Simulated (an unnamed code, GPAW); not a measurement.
# Optical response of a layer of Te2Pd (model structure)

Aim: how much light one layer of Te2Pd (model structure) absorbs, and at which energies. The cell was made here by substitution or stacking, whether or not such a phase is known. The cell is first relaxed with the unnamed code.

Main program and level: GPAW 26.7.0; DFT, LDA, plane-wave PAW (GPAW data sets), scalar-relativistic, RPA, optical limit.

Report form: the programs' logs are mostly left out.

## Step 1: Set-up

The cell holds 3 atoms: 2 Te and 1 Pd. Its edges and angles: a = 3.991 Å, b = 3.991 Å, c = 29.276 Å, α = 90.0°, β = 90.0°, γ = 120.0°. All Ni replaced by Pd in a single layer of NiTe2. Vacuum lies along c. The height across the vacuum is the one that the program set for its solve, not the one typed.

## Step 2: Relaxation

Spectra hang on bond lengths, so the cell is first brought to its minimum.

This step: DFT, LDA, plane-wave PAW, default files, scalar-relativistic, relaxation (unnamed code).

Contents of input.yaml:

```yaml
crystal:
  lattice:
    - [3.9913087489, 2.9e-09, 0.0]
    - [-1.995654377, 3.4565747695, 0.0]
    - [0.0, 0.0, 18.6485]
  atoms:
    - { symbol: Te, position: [0.0, 0.0, 0.57340769] }
    - { symbol: Te, position: [0.6666666667, 0.3333333333, 0.42659231] }
    - { symbol: Pd, position: [0.3333333333, 0.6666666667, 0.5] }
  periodic: [true, true, false]
kpoints:
  mp_grid: { grid: [7, 7, 1] }
scf:
  occupations: { method: fermi_dirac, width: 0.05 }
hamiltonian:
  xc: lda
output:
  forces: true
  stress: true
relax:
  f_tol: 0.02
  max_steps: 50
  cell: {}
```

Started as:

```console
$ dft run input.yaml --threads 1 --pin off --max-ram 4096MiB --backend cpu --events-out ev --progress --plain --runs-dir out
```

It took 31 s on 1 thread of Arm Neoverse V2, shared host; peak memory 0.49 GiB.

With the open boundary the program solves in a cell lengthened to 29.3 Å along the normal; volumes below are of that cell.

Relaxation path:

```tsv
step	energy less that of the first step (eV)	largest force component (eV/Å)	volume (Å³)
1	0.0000	0.4096	403.90
2	0.1030	1.2399	394.65
3	-0.0319	0.0403	395.42
4	-0.0340	0.0241	391.65
5	-0.0341	0.0055	390.96
6*	-0.0335	0.0055	390.96
```

Relaxation steps marked * repeat the geometry before them on a plane-wave basis chosen anew for their cell, so energy and pressure can jump there. Relaxation step 2 was tried and not accepted.

The run keeps the 12 symmetry operations that it works with, so distortions that break them were not tested.

```tsv
cell as run	before	after	change
a (Å)	3.991	3.927	-1.6 %
b (Å)	3.991	3.927	-1.6 %
```

Final coordinates:

```cif
data_structure
_symmetry_space_group_name_H-M 'P 1'
_symmetry_Int_Tables_number 1
_cell_length_a 3.9269
_cell_length_b 3.9269
_cell_length_c 29.2758
_cell_angle_alpha 90.000
_cell_angle_beta 90.000
_cell_angle_gamma 120.000
_cell_volume 390.96
loop_
_atom_site_label
_atom_site_type_symbol
_atom_site_fract_x
_atom_site_fract_y
_atom_site_fract_z
_atom_site_occupancy
Te1 Te 0.00000 0.00000 0.36501 1
Te2 Te 0.66667 0.33333 0.27198 1
Pd3 Pd 0.33333 0.66667 0.31850 1
```

The relaxation ends with a largest force component of 0.0055 eV/Å.

## Step 3: Ground state

First the ground state: is it a metal or has it a gap?

This step: DFT, LDA, plane-wave PAW (GPAW data sets), scalar-relativistic, ground state (GPAW 26.7.0).

The cell differs from the one that the last finished run ended in (c 29.276 → 18.648 Å).

Contents of gs.py:

```python
from ase import Atoms
from ase.dft.bandgap import bandgap
from gpaw import GPAW, PW, FermiDirac

atoms = Atoms(['Te', 'Te', 'Pd'],
              cell=[[3.926883582501, 0.000000002864, 0.000000000000],
                    [-1.963441793731, 3.400780938717, 0.000000000000],
                    [0.000000000000, 0.000000000000, 18.648500000000]],
              scaled_positions=[[1.000000000000, 1.000000000000, 0.573019159500],
                                [0.666666666667, 0.333333333333, 0.426980840500],
                                [0.333333333333, 0.666666666667, 0.500000000000]],
              pbc=[True, True, False])
atoms.calc = GPAW(mode=PW(500), xc='LDA', kpts={'size': (7, 7, 1), 'gamma': True},
                  occupations=FermiDirac(0.05), maxiter=150, txt='gs.txt')
print('energy (eV)', atoms.get_potential_energy())
print('Fermi level (eV)', atoms.calc.get_fermi_level())
print('valence electrons', atoms.calc.get_number_of_electrons())
print('gap (eV)', bandgap(atoms.calc, output=None)[0])
print('direct gap (eV)', bandgap(atoms.calc, direct=True, output=None)[0])
atoms.calc.write('gs.gpw')
```

Started as:

```console
$ OMP_NUM_THREADS=1 python gs.py
```

This step gave:

| Quantity | Value |
| --- | --- |
| energy | -13.56 eV |
| Fermi energy | -0.9930 eV |
| gap on the k-mesh | 0.2774 eV |
| direct gap on the mesh | 1.026 eV |
| electrons | 28 |

There is a gap, 0.28 eV on this mesh (points off the mesh can give less), so no carriers' term is needed.

## Step 4: Bands for the response

The response needs many more empty bands than the density does.

This step: DFT, LDA, plane-wave PAW (GPAW data sets), scalar-relativistic, bands at fixed density (GPAW 26.7.0).

Contents of nscf.py:

```python
from ase.dft.bandgap import bandgap
from gpaw import GPAW, FermiDirac

calc = GPAW('gs.gpw').fixed_density(kpts={'size': (24, 24, 1), 'gamma': True}, nbands=60, convergence={'bands': 54},
                                    occupations=FermiDirac(0.001), txt='nscf.txt')
print('gap (eV)', bandgap(calc, output=None)[0])
print('direct gap (eV)', bandgap(calc, direct=True, output=None)[0])
print('top band over the Fermi level (eV)', min(calc.get_eigenvalues(kpt=k)[53] for k in range(len(calc.get_ibz_k_points()))) - calc.get_fermi_level())
calc.write('full.gpw', mode='all')
```

Started as:

```console
$ OMP_NUM_THREADS=1 python nscf.py
```

This step gave:

- gap on the k-mesh: 0.1899 eV
- direct gap on the mesh: 0.6080 eV

## Step 5: Dielectric function, RPA

Transitions between filled and empty bands, summed over the zone, give the optical response, so mesh, band count and broadening shape it.

The induced potential is part of this response.

This step: DFT, LDA, plane-wave PAW (GPAW data sets), scalar-relativistic, RPA, optical limit (GPAW 26.7.0).

Contents of df.py:

```python
from gpaw.response.df import DielectricFunction

df = DielectricFunction('full.gpw', frequencies={'type': 'nonlinear', 'domega0': 0.03, 'omega2': 8},
                        ecut=30,
                        eta=0.15,
                        nbands=54,
                        truncation='2D',
                        txt='df.txt')
for direction in ['x', 'z']:
    df.get_polarizability(xc='RPA', direction=direction, filename=f'df_{direction}.csv')
```

Started as:

```console
$ OMP_NUM_THREADS=1 python df.py
```

Numbers from this step:

```
static polarisability along x : 18.83 Å
strongest absorbance peak     : 1.108 eV
peak absorbance               : 13.30 %
```

Some rows of df_x.csv (energy; Re and Im without local fields; Re and Im with them):

```text
0.000000, 20.456466, -0.000000, 18.826262, -0.000000
0.460735, 24.473110, 5.401581, 22.499107, 4.956004
0.943989, 14.362462, 23.066581, 13.171263, 20.929878
1.451455, -1.685729, 13.420925, -1.519741, 12.323038
1.984998, -1.445627, 8.544493, -1.121349, 7.816660
2.546682, -2.112381, 6.795187, -1.468394, 6.301347
3.138794, -1.635066, 4.915117, -1.000043, 4.714433
3.763875, -1.358803, 1.845238, -1.346796, 1.969509
4.424758, 0.019922, 2.106304, -0.007158, 2.182320
5.124608, 1.589913, 2.497159, 1.354098, 2.312711
5.866977, -0.444728, 3.739993, -0.509774, 3.571359
6.655862, -1.086970, 2.622884, -1.125600, 2.447694
7.495775, -1.251583, 1.820280, -1.302483, 1.676496
8.391833, -0.758299, 1.430891, -0.781001, 1.180681
9.349861, -0.723986, 1.493647, -0.620338, 1.243751
10.376517, -1.107352, 1.350401, -0.926180, 1.246377
11.479449, -0.987773, 1.092863, -0.811782, 0.906532
12.667487, -0.991474, 0.781056, -0.693707, 0.632755
13.950874, -0.899996, 0.512201, -0.680742, 0.672840
15.341572, -0.729426, 0.323652, -0.662278, 0.429681
16.853625, -0.610344, 0.233526, -0.582585, 0.299284
```

Values under the direct gap are tails of Lorentzian lines. Table of absorbance of the free sheet, E ∥ x by photon energy; read off at these points:

photon energy (eV), absorbance of the free sheet, E ∥ x (%) and a bar:
```
     0.00        0.0 
     0.50        1.9 ####
     1.00       12.1 ###########################
     1.11       13.3 ##############################
     1.50        9.7 ######################
     2.00        9.0 ####################
     2.50        9.3 #####################
     3.00        7.9 ##################
     3.26        9.2 #####################
     3.50        6.5 ###############
     4.00        4.4 ##########
     4.50        5.8 #############
     5.00        5.5 ############
     5.50       11.1 #########################
     5.71       12.3 ############################
     6.00       11.1 #########################
     6.50       10.0 #######################
     7.00        9.3 #####################
     7.50        7.4 #################
     8.00        6.2 ##############
     8.50        5.8 #############
     9.00        7.2 ################
     9.50        7.0 ################
    10.00        8.4 ###################
    10.50        7.2 ################
    11.00        6.2 ##############
    11.50        6.2 ##############
    12.00        5.6 #############
    12.50        5.0 ###########
    13.00        5.1 ###########
    13.50        5.6 #############
    14.00        5.6 #############
    14.50        5.0 ###########
    15.00        4.3 ##########
    15.50        4.0 #########
    16.00        3.7 ########
    16.50        3.3 #######
```

Values under the direct gap are tails of Lorentzian lines. Im polarisability per area against photon energy; read off at these points:

```tsv
photon energy (eV)	E ∥ x (Å)	E ∥ z (Å)
0.00	0	0
0.50	6.19	0.00135
1.00	21.7	0.00375
1.08	22.2	0.00452
1.50	11.3	0.0115
2.00	7.75	0.0225
2.50	6.49	0.0222
3.00	4.48	0.0317
3.50	3.11	0.0446
4.00	1.81	0.0683
4.50	2.13	0.0425
5.00	1.84	0.150
5.50	3.56	0.0910
5.71	3.87	0.0894
6.00	3.27	0.0940
6.50	2.69	0.106
7.00	2.30	0.145
7.50	1.67	0.149
8.00	1.31	0.105
8.50	1.14	0.143
9.00	1.36	0.155
9.50	1.25	0.174
10.00	1.44	0.208
10.50	1.16	0.233
11.00	0.938	0.266
11.50	0.901	0.270
12.00	0.774	0.317
12.50	0.667	0.289
13.00	0.649	0.295
13.50	0.686	0.240
14.00	0.665	0.264
14.50	0.574	0.304
15.00	0.473	0.370
15.50	0.422	0.485
16.00	0.383	0.530
16.50	0.327	0.588
```

The Re polarisability per area by photon energy:

```tsv
photon energy (eV)	E ∥ x (Å)	E ∥ z (Å)
0.0	18.8	0.425
0.5	23.0	0.426
1.0	10.9	0.431
1.5	-1.18	0.439
2.0	-1.11	0.432
2.5	-1.28	0.441
3.0	-1.05	0.449
3.5	-2.59	0.457
4.0	-0.630	0.455
4.5	-0.131	0.477
5.0	1.13	0.450
5.5	0.859	0.437
6.0	-0.693	0.455
6.5	-1.18	0.463
7.0	-1.19	0.477
7.5	-1.30	0.412
8.0	-1.02	0.464
8.5	-0.694	0.476
9.0	-0.633	0.483
9.5	-0.549	0.497
10.0	-0.725	0.490
10.5	-0.960	0.492
11.0	-0.810	0.491
11.5	-0.814	0.476
12.0	-0.823	0.437
12.5	-0.724	0.430
13.0	-0.610	0.405
13.5	-0.643	0.423
14.0	-0.689	0.489
14.5	-0.715	0.529
15.0	-0.699	0.553
15.5	-0.647	0.529
16.0	-0.639	0.474
16.5	-0.609	0.400
```

## Step 6: Summary of results

```yaml
static_polarisability_along_x: 18.8 Å
strongest_absorbance_peak: 1.11 eV
peak_absorbance: 13.3 %
```

**Reading.** At this level (LDA, RPA) the Te2Pd sheet has a static in-plane polarisability of 18.83 Å and absorbs 8.8 % of green light at normal incidence. In the base run the highest peak of the absorbance is 13.3 % of normally incident light, at 1.11 eV (E ∥ x, up to 17 eV). On the mesh the gap is 0.19 eV and the least direct gap 0.61 eV, so on this mesh the band edges lie at different points. Excitons and phonon-assisted transitions are missing; LDA gaps are as a rule too small, which pulls the onset down and the polarisability up. Spin-orbit coupling is left out although heavy atoms are present. The sum runs over mesh points, so small or evenly spaced maxima can still be ripples of the mesh. The curves end at 17 eV, about where the summed bands run out. GPAW gives the polarisability directly, with the Coulomb interaction cut off across the sheet. The gap is small and seen on the mesh alone; bands may touch between the points, and no carriers' term was added. In this version of GPAW the matrix elements of the optical limit are incomplete, which can lower ε − 1 by up to a tenth where first-row anions or d states rule, and shift it by more in d metals.

[Machine, clock and banner lines and Python warnings are left out of the logs.]

[Logs are printed without paths, hosts, clocks, repeated set-up lines and the standing remarks that a program may print on its own settings, such as how far it seeks lower states.]

[Hosts, paths, dates, database ids (printed as entryN), source tags and the programs' standing remarks are cut or masked in the printed files.]
